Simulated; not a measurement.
# Charge state +1 of V_O in SnO2 (P4_2/mnm)

Aim: the structure, spin and electronic states of V_O in SnO2 (P4_2/mnm) with charge +1. The model is a cell of 96 host atoms with 1 O taken out.

Calculated with an electronic-structure code; plane-wave PAW DFT, PBEsol; relaxation of all atoms of a supercell at fixed charge in a uniform background; PAW set soft_1.

## (1) Starting point

The cell holds 95 atoms: 32 Sn and 63 O. Cell: a = 11.498 Å, b = 11.498 Å, c = 13.485 Å, α = 54.1°, β = 54.1°, γ = 71.8°. It derives from SnO2 (space group P4_2/mnm). Nearest the centre at fractional (0.500, 0.500, 0.347): Sn86 at 2.07 Å, Sn2 at 2.07 Å, Sn73 at 2.07 Å, O81 at 2.61 Å, O77 at 2.92 Å, O20 at 2.92 Å, O18 at 2.92 Å, O79 at 2.92 Å. The cell carries charge +1.

Screening for the image-charge correction: ε∞ = (4.60, 4.60, 4.91), ε0 = (13.48, 13.48, 10.42), computed on the host (DFPT, PBEsol).

The cell's shortest repeat is 11.5 Å.

Spin is on, and the cell's moment is fixed at 1 μB.

## (2) Geometry, PBEsol

Random displacements of about 0.04 Å break the site symmetry at the start, so that the relaxation can reach a distorted minimum if there is one. Forces are taken at one point at (¼, ¼, ¼). The cell holds 1 electron fewer than the neutral one, with a uniform background that keeps it neutral on the whole. The electron count is odd, so at least one spin is unpaired; this run locks the moment at 1 μB.

Contents of qp1_M1.relax/input.yaml:

```yaml
crystal:
  lattice:
    - [0.0, 4.76781196, 3.21190258]
    - [4.76781196, 0.0, 3.21190258]
    - [4.76781196, 4.76781196, 0.0]
  atoms:
    - { symbol: Sn, position: [0.25, 0.25, 0.25] }
    - { symbol: Sn, position: [0.75, 0.75, 0.75] }
    - { symbol: Sn, position: [0.0, 0.0, 0.0] }
    - { symbol: Sn, position: [0.5, 0.5, 0.5] }
    - { symbol: O, position: [0.056272, 0.443728, 0.75] }
    - { symbol: O, position: [0.556272, 0.943728, 0.25] }
    - { symbol: O, position: [0.443728, 0.056272, 0.75] }
    - { symbol: O, position: [0.943728, 0.556272, 0.25] }
    - { symbol: O, position: [0.0, 0.0, 0.306272] }
    - { symbol: O, position: [0.5, 0.5, 0.806272] }
    - { symbol: O, position: [0.0, 0.0, 0.693728] }
    - { symbol: O, position: [0.5, 0.5, 0.193728] }
  supercell: [2, 2, 2]
  defects: [{ vacancy: 82 }]
total_charge: 1
basis:
  ecutwfc: 420
  xc_grid: 2
hamiltonian:
  xc: pbesol
  pseudopotentials: { kind: paw, paw: { folder: soft_1 }, xc_functional: pbe }
kpoints:
  mp_grid: { grid: [1, 1, 1], shift: [0.25, 0.25, 0.25] }
magnetization:
  spin_polarized: true
  initial_magnetization: 1
  spin_locking: { lock_magnetization: hard }
scf:
  occupations: { method: fixed }
  max_iter: 100
output:
  forces: true
  charged_corrections:
    epsilon: [4.6, 4.6, 4.91]
    static_epsilon: [13.48, 13.48, 10.42]
    defect_position: [0.5, 0.5, 0.346864]
relax:
  f_tol: 0.015
  max_steps: 60
  random_displacement: { amplitude: 0.04, seed: 9611 }
checkpoint:
  write: "../qp1_M1.relax.run"
  compress: false
  write_wavefunctions: true
  write_every: 100000
```

Run with:

```bash
$ dft run input.yaml --threads 32 --pin off --max-ram 84787MiB --backend cuda --events-out ev --progress --plain --runs-dir out --max-vram 78GiB
```

Numbers of over 12 decimals in the logs are rounded to 6 here.

Log:

```text
[... repeated set-up lines and file paths are left out, and long positions are rounded to six places ...]
Engine: dft, aarch64-unknown-linux-gnu
Pseudopotentials: kind: paw
Pseudopotential: Sn, paw, valence charge 14, recommended cutoff 420 eV (normal), soft_1/Sn.paw
Pseudopotential: O, paw, valence charge 6, recommended cutoff 420 eV (normal), soft_1/O.paw
Functional definition: PBEsol
  exchange = pbesol_x
  correlation = pbesol_c
[...]
Crystal: 95 atoms, lattice volume = 1168.209 Å³
Basis set: ecut = 420 eV, 22821 PW (Γ), exchange–correlation on 160×160×192 points (8 copies of the dense FFT grid, shifted against one another)
Bands: 508, of which v1, the nominal top of the filled ones, is band 413 counted from 1 (412 counted from 0)
Symmetry: 1 space group operations
k-points: 1
Non-local potential: Sn, projectors of the file, l = 0: 2, l = 1: 2, l = 2: 2, l = 3: 1
Non-local potential: O, projectors of the file, l = 0: 2, l = 1: 2, l = 2: 1
PAW form: soft (Blöchl's): semilocal exchange-correlation on the pseudo side does not see the compensation charge
PAW frozen core: Sn, regenerated for the run's functional, and the local potential with it (the file was generated under x = pbe(κ = 0.804, μ = 0.219515), c = pbe(β = 0.066725))
PAW frozen core: O, regenerated for the run's functional, and the local potential with it (the file was generated under x = pbe(κ = 0.804, μ = 0.219515), c = pbe(β = 0.066725))
PAW one-centre angular grid: Sn, 590 points (default); XC on 64 Gauss nodes
PAW one-centre angular grid: O, 110 points (default); XC on 64 Gauss nodes
Initial density: superposition of atomic densities (chi_scale 0.1, normalization cell, long waves kept (reshape's long-wave potential 0.24 eV rms))
Starting moments: Σ|m| = 1 μB on 95 of 95 sites
Initial wavefunctions: pseudopotential atomic-orbital guess
[...]
Functional: x = pbesol(κ = 0.804, μ = 0.123457), c = pbesol(β = 0.046)
SCF iter   1: F=—  HF=-225747.769312 eV  |Δ(HF+E_count)|=         —  Δρ=3.55e-2 (↑3.47e-2 ↓3.55e-2)  dr2=4.28e1  dr2_m=3.38e-2  M=1.000 μB ∫|m|=1.010 μB  Hψ=3250
preconditioner: auto → Resta (q_TF=auto, 2.575 Å⁻¹)  ε∞=3.5  [insulator: Δε(μ)=0.885 eV  Ē_g=19.775 eV  n_scr=352 (ndim 8)  ℏωp=31.2 eV  f_vac=0.000  ε∞_Penn≈3.5]
spin=Collinear: Resta preconditioning applied to the charge; magnetization (m = ρ↑ − ρ↓) channel mixes plain (no charge-response kernel on spin).
SCF iter   2: F=—  HF=-225741.084815 eV  |Δ(HF+E_count)|=    6.68e0  Δρ=2.35e-2 (↑2.30e-2 ↓2.35e-2)  dr2=1.68e1  dr2_m=2.05e-2  M=1.000 μB ∫|m|=1.016 μB  Hψ=1107
[...]
SCF iter  10: F=-225737.772363 eV  HF=-225737.772363 eV  |Δ(HF+E_count)|=   1.92e-7  Δρ=4.38e-6 (↑4.38e-6 ↓4.35e-6)  dr2=8.76e-7  dr2_m=1.58e-9  M=1.000 μB ∫|m|=1.057 μB  Hψ=2326
SCF 1 converged in 10 iterations: F = -225737.772363 eV  dr2 = 8.76e-7
  greatest PAW one-centre occupation: 0.997 electrons in one spin orbital (limit 2), on the Sn atom at site 38 (counted from 0), in its partial waves of l = 2
relax step   1: F+E_penalty+E_count = -225737.77236296 eV  Δ(F+E_penalty+E_count) = +0.000e0 eV  max|allowed force component| = 1.700e0 eV/Å  Δτ_max = 0.0000 Å  (10 SCF iters, dr2 threshold 5.63e-6 eV, accepted)
[... the SCF cycles and remarks between the steps are left out from here to the last step ...]
relax step   2: F+E_penalty+E_count = -225739.47529538 eV  Δ(F+E_penalty+E_count) = -1.703e0 eV  max|allowed force component| = 7.132e-1 eV/Å  Δτ_max = 0.1305 Å  (7 SCF iters, dr2 threshold 1.00e-4 eV, accepted)
relax step   3: F+E_penalty+E_count = -225739.79895292 eV  Δ(F+E_penalty+E_count) = -3.237e-1 eV  max|allowed force component| = 1.500e-1 eV/Å  Δτ_max = 0.0692 Å  (7 SCF iters, dr2 threshold 3.18e-5 eV, accepted)
relax step   4: F+E_penalty+E_count = -225739.80782042 eV  Δ(F+E_penalty+E_count) = -8.867e-3 eV  max|allowed force component| = 3.988e-2 eV/Å  Δτ_max = 0.0261 Å  (7 SCF iters, dr2 threshold 1.41e-6 eV, accepted)
[...]
SCF iter   1: F=—  HF=-225739.805220 eV  |Δ(HF+E_count)|=         —  Δρ=1.41e-4 (↑1.37e-4 ↓1.41e-4)  dr2=4.16e-4  dr2_m=1.91e-6  M=1.000 μB ∫|m|=1.045 μB  Hψ=2570
[...]
SCF iter   2: F=—  HF=-225739.805147 eV  |Δ(HF+E_count)|=   7.28e-5  Δρ=9.32e-5 (↑9.11e-5 ↓9.32e-5)  dr2=1.73e-4  dr2_m=9.43e-7  M=1.000 μB ∫|m|=1.045 μB  Hψ=1209
SCF iter   3: F=—  HF=-225739.805099 eV  |Δ(HF+E_count)|=   4.85e-5  Δρ=1.71e-5 (↑1.69e-5 ↓1.71e-5)  dr2=8.47e-6  dr2_m=3.70e-8  M=1.000 μB ∫|m|=1.045 μB  Hψ=1583
SCF iter   4: F=—  HF=-225739.808168 eV  |Δ(HF+E_count)|=   3.07e-3  Δρ=8.24e-6 (↑8.02e-6 ↓8.24e-6)  dr2=2.72e-6  dr2_m=7.55e-9  M=1.000 μB ∫|m|=1.045 μB  Hψ=1661
SCF iter   5: F=—  HF=-225739.808169 eV  |Δ(HF+E_count)|=   1.42e-7  Δρ=4.20e-6 (↑4.20e-6 ↓4.20e-6)  dr2=6.90e-7  dr2_m=1.56e-9  M=1.000 μB ∫|m|=1.045 μB  Hψ=1659
SCF iter   6: F=-225739.808169 eV  HF=-225739.808169 eV  |Δ(HF+E_count)|=   1.08e-8  Δρ=1.20e-6 (↑1.18e-6 ↓1.20e-6)  dr2=5.74e-8  dr2_m=1.38e-10  M=1.000 μB ∫|m|=1.045 μB  Hψ=3390
SCF 5 converged in 6 iterations: F = -225739.808169 eV  dr2 = 5.74e-8
relax step   5: F+E_penalty+E_count = -225739.80816857 eV  Δ(F+E_penalty+E_count) = -3.481e-4 eV  max|allowed force component| = 4.803e-3 eV/Å  Δτ_max = 0.0052 Å  (6 SCF iters, accepted)
[...]
NSCF: frozen V_eff on 1 k-points
the band table was solved once a step of the walk had ended and its energy, with any forces and stress, was formed, with the checks that follow a solve (5315 applications of the Hamiltonian). They found nothing against the state; [...]
SCF converged after 6 iterations
Stability checked in part: among states of this total moment the steps that led to this state did not find it unstable. No probe was made; neither looks for a lower state of another moment (fixed_total_moment; see scf.lower_state_search)
Magnetization: 1.0000 μB (413.0000 up, 412.0000 down)
Absolute magnetization: 1.0351 μB (∫|ρ↑−ρ↓|, with the PAW one-centre terms)
Spin contamination: 0.0007 ħ² per cell (⟨S²⟩ above its minimum at these occupations)
Per-site moments (μB) at R_I (Å): [(0.00458973, 0.849622), (0.012581, 0.819691), (0.00323677, 0.846080), [... 6 left out ...]
Free energy (F): -225739.808169 eV
Harris-Foulkes:  -225739.808169 eV  (|F-HF|=1.33e-8)
Internal energy: -225739.808169 eV  (E = F + TS)
E sigma→0 (E₀):  -225739.808169 eV
Fermi energy:    10.107116 (↑ 10.107116, ↓ 9.001346) eV
--- Per-component energies (eV) ---
  E_band       = -2201.077664
  E_kinetic    = 16062.232560
  E_local      = -51615.519731  (includes V_loc(G=0)·N_el)
  E_nonlocal   = 8040.313419
  E_hartree    = 23419.275384
  E_xc         = -8404.559931
  E_vxc        = -8249.898170  (∫ρ·V_xc dr)
  E_paw        = -147505.754770  (= ΣΔE_a)
  E_vpaw       = -13276.817025  (= ΣTr[D̂ρ^β])
  E_aug_tail   = 0.061343  (compensation charges beyond the density's cutoff)
  E_ewald      = -65747.194447
  E_core_change = 11.338004  (= ΣΔE_core)
  E_smearing   = -0.000000  (= −TS)
  E_closure    = -0.000000  (closes the sum)
  E_deformation_potential = 17.437996  (in the stress; not in F)
  Σ components = -225739.808169   (vs F -225739.808169, Δ=0.00e0)
--- Forces (eV/Å), atoms counted from 1 ---
  atom   1  Sn    -0.00043555    -0.00096530    -0.00024420
  atom   2  Sn    -0.00009569    -0.00002134    -0.00073557
  [... 4 atoms left out ...]
  [... 89 more lines of this table ...]
  max |Σ_I F_I| component: 2.67e-5 eV/Å
--- Charged-cell corrections in eV (Makov–Payne, q = +1.000 e, ε = [13.480, 13.480, 10.420]) ---
  F (periodic)     = -225739.808169  (uncorrected; the corrections below are reported, never added to it)
  E_corr1          = +0.159600  (monopole, q²α_M/2ε̄L, of the cell on which ε is isotropic)
  F Makov-Payne    = -225739.648568  (F + E_corr1; no measured alignment; for a localised charge, not one spread in a band: unchecked)
  no potential alignment in this run, which stands beside a crystal: run the host's input off dft write-host-input, and read the two finished runs by dft place-levels (neither reads a slab, a wire or a sheet, whose cell leaves a vacuum)
--- Band table (eV) ---
  k-point 0 ↑: bands = ["-12.0539", "-12.0280", "-11.9728", "-11.9370", "-11.9200", "-11.8528", "-11.7768", "-11.7427", "-11.7393", [... rest cut ...]
  k-point 0 ↓: bands = ["-12.0403", "-12.0169", "-11.9612", "-11.9239", "-11.9127", "-11.8444", "-11.7708", "-11.7381", "-11.7330", [... rest cut ...]
--- Relaxed structure (5 steps of the walk, 5 accepted, 0 SCFs on fresh bases) ---
  F+E_penalty+E_count = -225739.80816857 eV   max|allowed force component| = 4.803e-3 eV/Å
  atoms:
    - { symbol: Sn, position: [0.124519, 0.124655, 0.123078] }
    - { symbol: Sn, position: [0.365023, 0.365162, 0.376045] }
    [... 4 atoms left out ...]
  [... 89 more lines of this table ...]
```

It took 6.3 s on 1 × NVIDIA GB200 with 32 threads of Arm Neoverse V2, shared host; peak memory 2.5 GiB.

Relaxation path:

| step | energy less that of the first step (eV) | largest force component (eV/Å) |
| --- | --- | --- |
| 1 | 0.0000 | 1.7000 |
| 2 | -1.7029 | 0.7132 |
| 3 | -2.0266 | 0.1500 |
| 4 | -2.0355 | 0.0399 |
| 5 | -2.0358 | 0.0048 |

The atoms that moved most (Å, from the sites as typed, ahead of the random displacement, the mean shift of all atoms taken out):

| atom | dx | dy | dz | length |
| --- | --- | --- | --- | --- |
| Sn86 | 0.134 | 0.134 | 0.000 | 0.189 |
| Sn73 | -0.086 | -0.086 | 0.123 | 0.173 |
| Sn2 | -0.085 | -0.085 | -0.123 | 0.172 |
| O20 | -0.060 | -0.086 | 0.043 | 0.113 |
| O18 | -0.086 | -0.060 | 0.043 | 0.113 |
| O81 | 0.078 | 0.077 | 0.000 | 0.109 |
| O77 | -0.083 | -0.057 | -0.042 | 0.109 |
| O79 | -0.057 | -0.083 | -0.042 | 0.109 |

The largest force component ends at 0.0048 eV/Å, within the tolerance of 0.015 eV/Å. The energy fell by 2.04 eV, counted from the randomly displaced start.

Neighbours of the ideal centre at the end:

| atom | distance (Å) |
| --- | --- |
| Sn73 | 2.238 |
| Sn2 | 2.244 |
| Sn86 | 2.255 |
| O81 | 2.502 |
| O79 | 2.821 |
| O77 | 2.822 |
| O20 | 2.822 |
| O18 | 2.823 |
| O54 | 2.866 |
| O32 | 2.868 |
| O53 | 2.872 |
| O31 | 2.873 |

## (3) A series in cutoff

Contents of qp1_M1.e250/input.yaml:

```yaml
crystal:
  checkpoint: "../qp1_M1.relax.run"
  host: checkpoint
total_charge: 1
basis:
  ecutwfc: 250
  xc_grid: 2
hamiltonian:
  xc: pbesol
  pseudopotentials: { kind: paw, paw: { folder: soft_1 }, xc_functional: pbe }
kpoints:
  mp_grid: { grid: [1, 1, 1], shift: [0.25, 0.25, 0.25] }
magnetization:
  spin_polarized: true
  initial_magnetization: 1
  spin_locking: { lock_magnetization: hard }
scf:
  occupations: { method: fixed }
  max_iter: 100
output:
  forces: true
  charged_corrections:
    epsilon: [4.6, 4.6, 4.91]
    static_epsilon: [13.48, 13.48, 10.42]
    defect_position: [0.5, 0.5, 0.346864]
  eigenvalues: true
checkpoint:
  write: "../qp1_M1.e250.run"
  compress: false
  write_wavefunctions: false
  write_every: 100000
```

Single points on the same structure, on 1 × NVIDIA GB200 with 32 threads of Arm Neoverse V2, shared host:

| setting | threads | energy less the last (eV) | largest force (eV/Å) | SCF cycles | time | peak memory (GiB) |
| --- | --- | --- | --- | --- | --- | --- |
| ecutwfc 250 | 32 | 97.8271 | 0.153 | 11 | 2 s | 1.4 |
| ecutwfc 300 | 32 | 22.2446 | 0.062 | 11 | 2.3 s | 1.5 |
| ecutwfc 350 | 32 | 3.9965 | 0.013 | 11 | 2.8 s | 1.5 |
| ecutwfc 420 | 32 | 0.2548 | 0.005 | 11 | 2.6 s | 1.5 |
| ecutwfc 500 | 32 | 0.0564 | 0.005 | 11 | 3 s | 1.6 |
| ecutwfc 600 | 32 | 0.0233 | 0.005 | 11 | 3.6 s | 1.6 |
| ecutwfc 750 | 32 | 0.0000 | 0.005 | 12 | 4.3 s | 1.9 |

## (4) Summary of results

- charge: +1
- total moment: 1.00 μB, locked in the input
- energy gained in the first finished relaxation of this state as set up: 2.04 eV, from the randomly displaced start
- largest displacement from the ideal sites: 0.19 Å
- atoms nearest to the centre: Sn 2.24, Sn 2.24, Sn 2.26, O 2.50, O 2.82, O 2.82, O 2.82, O 2.82, O 2.87, O 2.87, O 2.87, O 2.87 Å

In words: At charge +1 the cell relaxes by 2.04 eV from its start (a figure that depends in part on that start) in its first finished relaxation; after the last one (PBEsol) atoms stand up to 0.19 Å from the ideal sites. The energy fell by 2.036 eV from the randomly displaced start; against the sites as typed, Sn86 ends farthest off, by 0.19 Å, once the mean shift is taken out. The character of the states at the filling edge was not obtained, because no run with that analysis finished for this charge. Limits: one k-point off the zone centre stands for the whole zone; PBEsol makes the gap too small and tends to spread out bound carriers; spin–orbit coupling, which can matter with heavy atoms, is left out.

[Logs are printed without paths, hosts, clocks, repeated set-up lines and the standing remarks that a program may print on its own settings, such as how far it seeks lower states.]

[Hosts, paths, dates, database ids (printed as entryN), source tags and the programs' standing remarks are cut or masked in the printed files.]

[A defect's name tells the site on which it was built; relaxed atoms can leave that site.]

[For some hosts the program warned that the k-mesh of the response run may be too coarse for force constants and the static dielectric constant; such warnings are not shown here.]
